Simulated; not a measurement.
## Zn (P6_3/mmc, 2 atoms in the cell) under biaxial strain in the (0001) plane, that of a and b

Aim: how do the optical modes of Zn (P6_3/mmc, 2 atoms in the cell) shift and split under this strain?

Method: DFT PBEsol, scalar-relativistic, plane waves, PAW; PAW set soft_1.

Report form: the programs' logs are mostly left out.

The database entry behind the starting cell differs from later determinations by our own check (about 0.3 % long), so it need not match the best structure at ambient conditions.

## (1) Set-up

The structure is hexagonal, space group P6_3/mmc (No. 194). The conventional cell has a = 2.670 Å, b = 2.670 Å, c = 4.966 Å, α = 90.00°, β = 90.00°, γ = 120.00°. Nearest to Zn lie 12 Zn at 2.67 to 2.92 Å.

## (2) Relaxation

The cell and atoms are relaxed, since residual forces and stress would shift the frequencies.

input.yaml reads:

```yaml
crystal:
  lattice:
    - [2.67, 0.0, 0.0]
    - [-1.335, 2.3122878281, 0.0]
    - [0.0, 0.0, 4.966]
  atoms:
    - { symbol: Zn, position: [0.33333333, 0.66666667, 0.25] }
    - { symbol: Zn, position: [0.66666667, 0.33333333, 0.75] }
kpoints:
  mp_grid: { grid: [18, 18, 8] }
hamiltonian:
  xc: pbesol
  pseudopotentials: { kind: paw, paw: { folder: soft_1 }, xc_functional: pbe }
scf:
  occupations: { method: gaussian, width: 0.1 }
output:
  forces: true
  stress: true
  eigenvalues: true
  write_density: true
  write_potential: true
  elf: true
  volumetric_format: npy
relax:
  adjacent_minimum: "off"
  f_tol: 0.005
  max_steps: 80
  cell: { stress_tol: 0.05 }
```

Run with:

```console
$ dft run input.yaml --threads 4 --pin off --max-ram 10240MiB --backend cpu --events-out ev --progress --plain --runs-dir out
```

Run time: 8.4 s. Hardware: 4 threads of Arm Neoverse V2, shared host; peak memory 0.39 GiB.

The steps of the relaxation:

```tsv
step	energy less that of the first step (eV)	largest force component (eV/Å)	pressure (GPa)	volume (Å³)
1	0.0000	0.0000	-5.84	30.66
2	-0.0441	0.0000	-1.44	28.78
3	-0.0467	0.0000	0.22	28.26
4	-0.0469	0.0000	0.02	28.34
5	-0.0473	0.0000	0.04	28.46
6	-0.0473	0.0000	0.02	28.50
7*	-0.0457	0.0000	0.01	28.50
```

Relaxation steps marked * repeat the geometry before them on a plane-wave basis chosen anew for their cell, so energy and pressure can jump there.

Forces are held to the 24 operations that the run works with; a distortion that breaks them can't arise in this run.

```tsv
conventional cell, symmetrised	before	after	change
a (Å)	2.670	2.592	-2.9 %
b (Å)	2.670	2.592	-2.9 %
c (Å)	4.966	4.899	-1.4 %
volume (Å³/atom)	15.33	14.25	-7.1 %
```

The relaxed structure:

```xyz
2
Lattice="2.5917 0.0000 0.0000 -1.2958 2.2445 0.0000 0.0000 0.0000 4.8988" Properties=species:S:1:pos:R:3 pbc="T T T"
Zn    0.0000    1.4963    1.2247
Zn    1.2958    0.7482    3.6741
```

Numbers from this step:

```
pressure          : 0.01399 GPa
volume per atom   : 14.25 Å³
gap on the k-mesh : 0 eV
```

Electrostatic potential energy in the ac plane at fractional y = 0.333, with atoms of Zn within 0.2 Å of it. With pseudopotentials it is smooth inside the atoms' cores, unlike the true potential.

Values in eV, 24 rows by 13 columns, each cell a mean:
```
 12  13  13  13  12  11  10   9   7   7   8  10  11
 11  12  13  12  11   9   4  -4  -9 -10  -6   1   8
  8  11  12  11  10   2 -10 -22 -29 -30 -25 -15  -1
  3  10  11  11   6  -8 -25 -39 -47 -48 -43 -30 -13
 -3   9  10  10   2 -16 -35 -51 -55 -55 -55 -41 -22
 -5   8  10  10   0 -18 -38 -55 -55 -55 -55 -45 -25
 -3   9  10  10   2 -16 -35 -52 -55 -55 -53 -41 -22
  2  10  11  11   6  -8 -25 -39 -49 -50 -43 -30 -14
  8  11  12  11  10   2 -11 -22 -29 -31 -25 -15  -2
 11  12  13  12  11   9   3  -5 -10 -10  -7   0   7
 12  13  13  13  12  11  10   8   6   5   7   9  11
 12  13  13  13  12  12  12  11  11  11  11  12  12
 12  12  12  12  12  12  12  12  12  12  12  12  12
 11  10   9   9  10  11  12  13  13  13  13  12  12
  8   5   3   4   6   9  11  12  13  13  12  12  11
  3  -3  -6  -5   0   6  10  11  12  12  12  11   9
 -3 -10 -14 -12  -6   2   8  11  12  12  11  10   6
 -5 -13 -17 -15  -9   0   7  11  12  12  11  10   5
 -3 -11 -14 -12  -6   2   8  11  12  12  11  10   6
  2  -4  -7  -5  -1   5  10  11  12  12  12  11   8
  8   5   3   3   6   9  11  12  13  13  12  12  10
 11  10   9   9  10  11  12  13  13  13  13  12  12
 12  12  12  12  12  12  12  13  13  13  13  13  12
 13  13  13  13  13  12  12  11  11  11  11  12  12
```
Columns run along a (2.6 Å; values clipped at the 3rd and 97th percentile), rows up along c (4.9 Å). Atoms in or near the plane, at fractional coordinates: Zn at (0.67, 0.75).

Valence density in the ac plane at fractional y = 0.333, with atoms of Zn within 0.2 Å of it. It is the smooth field of the valence electrons, not physical close to the nuclei.

Ten steps, logarithmic in the rise over the least value, from '0' (0 e/Å³) to '9' (39 e/Å³):
```
0000000000000
0000000111100
0000001233211
1000012455431
1000123688742
1000124799852
1000124799852
1000113577642
0000012344321
0000001122110
0000000011000
0000000000000
0000000000000
0000000000000
0000000000000
0111000000000
1111110000000
1122110000001
1222110000001
1122110000000
1111100000000
0000000000000
0000000000000
0000000000000
0000000000000
```
Columns run along a (2.6 Å), rows up along c (4.9 Å). Atoms in or near the plane, at fractional coordinates: Zn at (0.67, 0.75).

ELF in the ac plane at fractional y = 0.333, with atoms of Zn within 0.2 Å of it. It is the smooth field of the valence electrons, not physical close to the nuclei.

Values, 24 rows by 13 columns, each cell a mean:
```
0.24 0.25 0.26 0.26 0.24 0.21 0.19 0.18 0.17 0.17 0.18 0.18 0.20
0.22 0.27 0.30 0.28 0.23 0.19 0.18 0.17 0.16 0.16 0.17 0.18 0.18
0.20 0.27 0.33 0.29 0.22 0.19 0.16 0.11 0.08 0.08 0.10 0.14 0.18
0.19 0.25 0.33 0.28 0.21 0.17 0.10 0.04 0.01 0.01 0.02 0.07 0.15
0.19 0.24 0.32 0.28 0.20 0.14 0.05 0.01 0.00 0.00 0.00 0.03 0.11
0.18 0.24 0.32 0.27 0.20 0.13 0.04 0.00 0.00 0.00 0.00 0.02 0.10
0.19 0.24 0.32 0.28 0.20 0.14 0.05 0.01 0.00 0.00 0.00 0.03 0.11
0.19 0.25 0.33 0.28 0.21 0.17 0.10 0.04 0.02 0.01 0.03 0.07 0.15
0.20 0.26 0.33 0.29 0.22 0.18 0.15 0.11 0.08 0.07 0.10 0.14 0.18
0.22 0.27 0.30 0.28 0.23 0.19 0.18 0.17 0.15 0.15 0.16 0.17 0.19
0.23 0.25 0.26 0.26 0.24 0.21 0.19 0.18 0.18 0.18 0.18 0.19 0.20
0.24 0.24 0.23 0.23 0.24 0.24 0.23 0.22 0.21 0.21 0.21 0.22 0.24
0.23 0.22 0.21 0.21 0.23 0.25 0.27 0.28 0.28 0.28 0.28 0.27 0.26
0.22 0.20 0.19 0.20 0.21 0.24 0.29 0.32 0.34 0.35 0.34 0.30 0.26
0.20 0.19 0.18 0.19 0.20 0.23 0.28 0.35 0.39 0.40 0.37 0.31 0.24
0.19 0.18 0.17 0.17 0.19 0.21 0.27 0.35 0.42 0.44 0.39 0.29 0.22
0.19 0.16 0.15 0.15 0.17 0.20 0.26 0.35 0.43 0.45 0.39 0.28 0.22
0.18 0.15 0.14 0.14 0.17 0.20 0.25 0.34 0.43 0.45 0.38 0.27 0.21
0.19 0.16 0.15 0.15 0.17 0.20 0.26 0.35 0.43 0.45 0.39 0.28 0.22
0.19 0.18 0.17 0.17 0.19 0.21 0.27 0.35 0.42 0.44 0.39 0.29 0.22
0.20 0.19 0.18 0.19 0.20 0.23 0.28 0.35 0.40 0.40 0.38 0.31 0.24
0.22 0.20 0.19 0.19 0.21 0.24 0.29 0.33 0.35 0.35 0.34 0.31 0.26
0.23 0.22 0.21 0.21 0.23 0.25 0.27 0.28 0.28 0.28 0.28 0.28 0.26
0.24 0.23 0.23 0.23 0.24 0.24 0.23 0.22 0.21 0.21 0.21 0.23 0.24
```
Columns run along a (2.6 Å), rows up along c (4.9 Å). Atoms in or near the plane, at fractional coordinates: Zn at (0.67, 0.75).

In this step the volume went from 15.33 to 14.25 Å³/atom.

## (3) Tight relaxation

Phonons need small forces and stress, so the relaxation is finished with tight tolerances on 18×18×8 k points.

input.yaml, the sections that differ from step 2:

```yaml
crystal:
  lattice:
    - [2.5916768916, 0.0, 0.0]
    - [-1.2958384458, 2.2444580265, 0.0]
    - [0.0, 0.0, 4.8987631356]
  atoms:
    - { symbol: Zn, position: [0.3333333333, 0.6666666667, 0.25] }
    - { symbol: Zn, position: [0.6666666667, 0.3333333333, 0.75] }
scf:
  occupations: { method: methfessel_paxton, width: 0.2 }
output:
  forces: true
  stress: true
  eigenvalues: true
relax:
  adjacent_minimum: "off"
  f_tol: 0.001
  max_steps: 60
  cell: { stress_tol: 0.01 }
# kpoints, hamiltonian: as in step 2
```

The job ended after 5.9 s (4 threads; peak memory 0.38 GiB).

Step by step:

```tsv
step	energy less that of the first step (eV)	largest force component (eV/Å)	pressure (GPa)	volume (Å³)
1	0.0000	0.0000	0.00	28.50
2	0.0000	0.0000	0.00	28.50
3	0.0000	0.0000	0.05	28.50
4	0.0000	0.0000	-0.03	28.52
5	0.0000	0.0000	0.00	28.51
6*	0.0000	0.0000	0.00	28.51
```

Relaxation steps marked * repeat the geometry before them on a plane-wave basis chosen anew for their cell, so energy and pressure can jump there.

Forces are held to the 24 operations that the run works with; a distortion that breaks them can't arise in this run.

```tsv
conventional cell, symmetrised	before	after	change
a (Å)	2.592	2.591	-0.0 %
b (Å)	2.592	2.591	-0.0 %
c (Å)	4.899	4.906	+0.1 %
volume (Å³/atom)	14.25	14.26	+0.1 %
```

The relaxed structure:

```xyz
2
Lattice="2.5906 0.0000 0.0000 -1.2953 2.2436 0.0000 0.0000 0.0000 4.9058" Properties=species:S:1:pos:R:3 pbc="T T T"
Zn    0.0000    1.4957    1.2265
Zn    1.2953    0.7479    3.6794
```

This step gave:

```yaml
pressure: -4.38e-5 GPa
volume_per_atom: 14.26 Å³
```

The forces vanish by symmetry and the pressure is 0.000 GPa, within the tolerances set. The cell now holds 14.26 Å³/atom.

## (4) Zone-centre response at rest

Phonons follow from the second derivative of the energy, found here by linear response.

The modes at rest are the reference of the series.

input.yaml, the sections that differ from step 3:

```yaml
crystal:
  lattice:
    - [2.5906392341, 0.0, 0.0]
    - [-1.2953196171, 2.2435593888, 0.0]
    - [0.0, 0.0, 4.905831178]
  atoms:
    - { symbol: Zn, position: [0.3333333333, 0.6666666667, 0.25] }
    - { symbol: Zn, position: [0.6666666667, 0.3333333333, 0.75] }
output:
  eigenvalues: true
phonons:
  method: dfpt
# kpoints, hamiltonian, scf: as in step 3
# relax: removed
```

Elapsed: 13 s, on 4 threads; peak memory 1 GiB.

Numbers from this step:

| Quantity | Value |
| --- | --- |
| sum-rule residual before enforcement | 3.76e-5 eV/Å² |
| point group | 6/mmm |
| highest optical mode at the zone centre (no LO-TO term) | 141.7 cm⁻¹ |
| lowest optical zone-centre mode | 73.09 cm⁻¹ |

Patterns of degenerate modes are one choice out of their space. Modes at Γ:

```tsv
mode	frequency (cm⁻¹)	symmetry
1	0.0	acoustic
2	0.0	acoustic
3	0.0	acoustic
4	73.1	E2g
5	73.1	E2g
6	141.7	B1g
```

Displacements in mode 5 (73.1 cm⁻¹), the largest set to 1:
```
Zn1  0.00 -1.00  0.00
Zn2  0.00  1.00  0.00
```

Displacements in mode 6 (141.7 cm⁻¹), the largest set to 1:
```
Zn1  0.00  0.00  1.00
Zn2  0.00  0.00 -1.00
```

Before it was imposed, the acoustic sum rule was missed by 3.8e-5 eV/Å². Small misses are needed for a sound result but don't prove that mesh and cutoff are converged. The lowest optical mode is real, 73.1 cm⁻¹.

## (5) A member of the series: biaxial strain of +4 % in the (0001) plane, that of a and b

The cell takes a biaxial strain of +4 % in the (0001) plane, that of a and b. The strained lengths are held, while the rest of the cell and the atoms relax.

input.yaml, the sections that differ from step 4:

```yaml
crystal:
  lattice:
    - [2.6942648035, 0.0, 0.0]
    - [-1.3471324018, 2.3333017644, 0.0]
    - [0.0, 0.0, 4.5811078212]
  atoms:
    - { symbol: Zn, position: [0.3333333333, 0.6666666667, 0.25] }
    - { symbol: Zn, position: [0.6666666667, 0.3333333333, 0.75] }
output:
  forces: true
  stress: true
  eigenvalues: true
relax:
  adjacent_minimum: "off"
  f_tol: 0.001
  max_steps: 60
  cell: { stress_tol: 0.01, fix: [a, b, gamma] }
# kpoints, hamiltonian, scf: as in step 4
# phonons: removed
```

Elapsed: 7.3 s, on 4 threads; peak memory 0.38 GiB.

The steps of the relaxation:

```tsv
step	energy less that of the first step (eV)	largest force component (eV/Å)	pressure (GPa)	volume (Å³)
1	0.0000	0.0000	-2.66	28.80
2	-0.0014	0.0000	-2.27	28.64
3	-0.0047	0.0000	-0.52	27.98
4	-0.0049	0.0000	0.39	27.70
5	-0.0049	0.0000	-0.13	27.86
6	-0.0049	0.0000	-0.03	27.83
7*	-0.0042	0.0000	-0.03	27.83
```

Relaxation steps marked * repeat the geometry before them on a plane-wave basis chosen anew for their cell, so energy and pressure can jump there.

Forces are held to the 24 operations that the run works with; a distortion that breaks them can't arise in this run.

```tsv
conventional cell, symmetrised	before	after	change
a (Å)	2.694	2.694	-0.0 %
b (Å)	2.694	2.694	-0.0 %
c (Å)	4.581	4.427	-3.4 %
volume (Å³/atom)	14.40	13.91	-3.4 %
```

Final coordinates:

```xyz
2
Lattice="2.6943 0.0000 0.0000 -1.3471 2.3333 0.0000 0.0000 0.0000 4.4265" Properties=species:S:1:pos:R:3 pbc="T T T"
Zn    0.0000    1.5555    1.1066
Zn    1.3471    0.7778    3.3199
```

Numbers from this step:

```
pressure        : -0.03033 GPa
volume per atom : 13.91 Å³
```

The forces vanish by symmetry.

## (6) Zone-centre modes of the member: biaxial strain of +4 % in the (0001) plane, that of a and b

The zone-centre modes follow for biaxial strain of +4 % in the (0001) plane, that of a and b.

input.yaml, the sections that differ from step 5:

```yaml
crystal:
  lattice:
    - [2.6942648035, 0.0, 0.0]
    - [-1.3471324018, 2.3333017644, 0.0]
    - [0.0, 0.0, 4.4265228516]
  atoms:
    - { symbol: Zn, position: [0.3333333333, 0.6666666667, 0.25] }
    - { symbol: Zn, position: [0.6666666667, 0.3333333333, 0.75] }
output:
  eigenvalues: true
phonons:
  method: dfpt
# kpoints, hamiltonian, scf: as in step 5
# relax: removed
```

Run time: 13 s. Hardware: 4 threads; peak memory 0.98 GiB; 45 s of CPU time.

This step gave:

```
sum-rule residual before enforcement                    : 1.97e-5 eV/Å²
highest optical mode at the zone centre (no LO-TO term) : 196.6 cm⁻¹
lowest optical zone-centre mode                         : 90.34 cm⁻¹
```

Patterns of degenerate modes are one choice out of their space. Modes at Γ:

```tsv
mode	frequency (cm⁻¹)	symmetry
1	0.0	acoustic
2	0.0	acoustic
3	0.0	acoustic
4	90.3	E2g
5	90.3	E2g
6	196.6	B1g
```

The lowest optical mode is real, 90.3 cm⁻¹, and the highest lies at 196.6 cm⁻¹.

For the highest optical mode at the zone centre (no LO-TO term), step 4 gave 142 cm⁻¹; this run, with strain 4 %, gives 197 cm⁻¹ (+39 %).

## (7) A member of the series: biaxial strain of -4 % in the (0001) plane, that of a and b

The cell takes a biaxial strain of -4 % in the (0001) plane, that of a and b. The strained lengths are held, while the rest of the cell and the atoms relax.

input.yaml, the sections that differ from step 6:

```yaml
crystal:
  lattice:
    - [2.4870136647, 0.0, 0.0]
    - [-1.2435068323, 2.1538170132, 0.0]
    - [0.0, 0.0, 5.0259143318]
  atoms:
    - { symbol: Zn, position: [0.3333333333, 0.6666666667, 0.25] }
    - { symbol: Zn, position: [0.6666666667, 0.3333333333, 0.75] }
output:
  forces: true
  stress: true
  eigenvalues: true
relax:
  adjacent_minimum: "off"
  f_tol: 0.001
  max_steps: 60
  cell: { stress_tol: 0.01, fix: [a, b, gamma] }
# kpoints, hamiltonian, scf: as in step 6
# phonons: removed
```

Wall time 5.1 s (4 threads); peak memory 0.38 GiB; 19 s of CPU time.

Step by step:

```tsv
step	energy less that of the first step (eV)	largest force component (eV/Å)	pressure (GPa)	volume (Å³)
1	0.0000	0.0000	9.23	26.92
2	-0.0008	0.0000	8.77	27.09
3	-0.0011	0.0000	8.21	27.30
4	-0.0011	0.0000	8.07	27.35
5*	-0.0014	0.0000	8.07	27.35
```

Relaxation steps marked * repeat the geometry before them on a plane-wave basis chosen anew for their cell, so energy and pressure can jump there.

Forces are held to the 24 operations that the run works with; a distortion that breaks them can't arise in this run.

```tsv
conventional cell, symmetrised	before	after	change
a (Å)	2.487	2.487	-0.0 %
b (Å)	2.487	2.487	-0.0 %
c (Å)	5.026	5.106	+1.6 %
volume (Å³/atom)	13.46	13.68	+1.6 %
```

Final coordinates:

```
Zn
1.0
     2.48701    0.00000    0.00000
    -1.24351    2.15382    0.00000
     0.00000    0.00000    5.10612
Zn
2
Direct
  0.33333 0.66667 0.25000
  0.66667 0.33333 0.75000
```

Numbers from this step:

```yaml
pressure: 8.072 GPa
volume_per_atom: 13.68 Å³
```

The forces vanish by symmetry.

## (8) Zone-centre modes of the member: biaxial strain of -4 % in the (0001) plane, that of a and b

The zone-centre modes follow for biaxial strain of -4 % in the (0001) plane, that of a and b.

input.yaml, the sections that differ from step 7:

```yaml
crystal:
  lattice:
    - [2.4870136647, 0.0, 0.0]
    - [-1.2435068323, 2.1538170132, 0.0]
    - [0.0, 0.0, 5.1061234006]
  atoms:
    - { symbol: Zn, position: [0.3333333333, 0.6666666667, 0.25] }
    - { symbol: Zn, position: [0.6666666667, 0.3333333333, 0.75] }
output:
  eigenvalues: true
phonons:
  method: dfpt
# kpoints, hamiltonian, scf: as in step 7
# relax: removed
```

The job ended after 13 s (4 threads; peak memory 0.97 GiB; 46 s of CPU time).

This step gave:

```yaml
sum_rule_residual_before_enforcement: 4.43e-5 eV/Å²
highest_optical_mode_at_the_zone_centre_no_lo_to_term: 136.2 cm⁻¹
lowest_optical_zone_centre_mode: 67.96 cm⁻¹
```

Patterns of degenerate modes are one choice out of their space. Modes at Γ:

```tsv
mode	frequency (cm⁻¹)	symmetry
1	0.0	acoustic
2	0.0	acoustic
3	0.0	acoustic
4	68.0	E2g
5	68.0	E2g
6	136.2	B1g
```

The lowest optical mode is real, 68.0 cm⁻¹, and the highest lies at 136.2 cm⁻¹.

Between step 4 and this run (strain -4 %) the value for the highest optical mode at the zone centre (no LO-TO term) moves from 142 cm⁻¹ to 136 cm⁻¹ (-4 %).

## (9) The series together

The members are set side by side, also those not shown above.

Stress is positive in compression; energies are extrapolated to zero smearing, and E0 is that at rest; the edges not held and the atoms are relaxed in each cell; all runs use 18×18×8 k points and Methfessel-Paxton smearing of 0.2 eV. State of the crystal along the series:

```tsv
strain (%)	in-plane stress (GPa)	free strain along c (%)	E - E0 (meV/atom)
-4	12.11	4.083	40.45
-3	9.066	2.448	21.58
-2	5.468	1.829	8.621
-1	2.319	1.204	2.012
0	4.24e-4	0	0
1	-0.9097	-2.124	0.73
2	-2.549	-3.193	3.817
3	-1.494	-6.619	6.944
4	-0.04958	-9.77	8.979
```

Optical modes are counted from below at rest and tracked from member to member by their patterns, and modes that stay within 0.3 cm⁻¹ of each other stand once; labels, where given, are those at rest; the edges not held and the atoms are relaxed in each cell; all runs use 18×18×8 k points and Methfessel-Paxton smearing of 0.2 eV. Optical modes along the series:

```tsv
strain (%)	optical mode 1 E2g (cm⁻¹)	optical mode 2 B1g (cm⁻¹)
-4	67.96	136.2
-3	71.75	140.1
-2	72.76	139
-1	72.26	133.2
0	73.09	141.7
1	75.94	154.1
2	75.96	157.2
3	82.83	176.9
4	90.34	196.6
```

Value and slope at zero strain of a cubic (a lower polynomial where under five rows exist) through the rows within 2 % of rest. Slopes at rest:

```tsv
mode	frequency (cm⁻¹)	shift per percent of strain (cm⁻¹)	shift per GPa of compressive stress (cm⁻¹)
optical mode 1 E2g	73.6	2.19	-1.47
optical mode 2 B1g	142	12.4	-8.35
```

## (10) What came out

| Property | Result |
| --- | --- |
| members | 9 |
| highest optical mode at the zone centre (no LO-TO term), at rest | 141.7 cm⁻¹ |
| biaxial modulus in the (0001) plane, that of a and b | 148 GPa |
| optical mode 1 E2g, shift per percent | 2.19 cm⁻¹ |
| optical mode 2 B1g, shift per percent | 12.40 cm⁻¹ |

In words: The stress changes by 1.48 GPa for each percent, a biaxial modulus of 148 GPa in the (0001) plane, that of a and b. For each percent the free edge responds with -1.80 %. Within 2 % of rest optical mode 1 E2g and optical mode 2 B1g bend away from a straight line, so a single slope holds only near rest. These are harmonic frequencies at zero temperature: anharmonic shifts, linewidths and thermal expansion are left out. With no gap, or one that is small against the smearing, the frequencies hang on the k mesh and the smearing, most of all near Kohn anomalies. The PAW files were made for PBE; the program adapts parts of them to the functional of the run, but their partial waves stay those of PBE, an approximation that was not tested in this session. Only the zone centre was solved, so an instability at another wavevector cannot show here.

[Logs are printed without paths, hosts, clocks, repeated set-up lines and the standing remarks that a program may print on its own settings, such as how far it seeks lower states.]

[Hosts, paths, dates, database ids (printed as entryN), source tags and the programs' standing remarks are cut or masked in the printed files.]
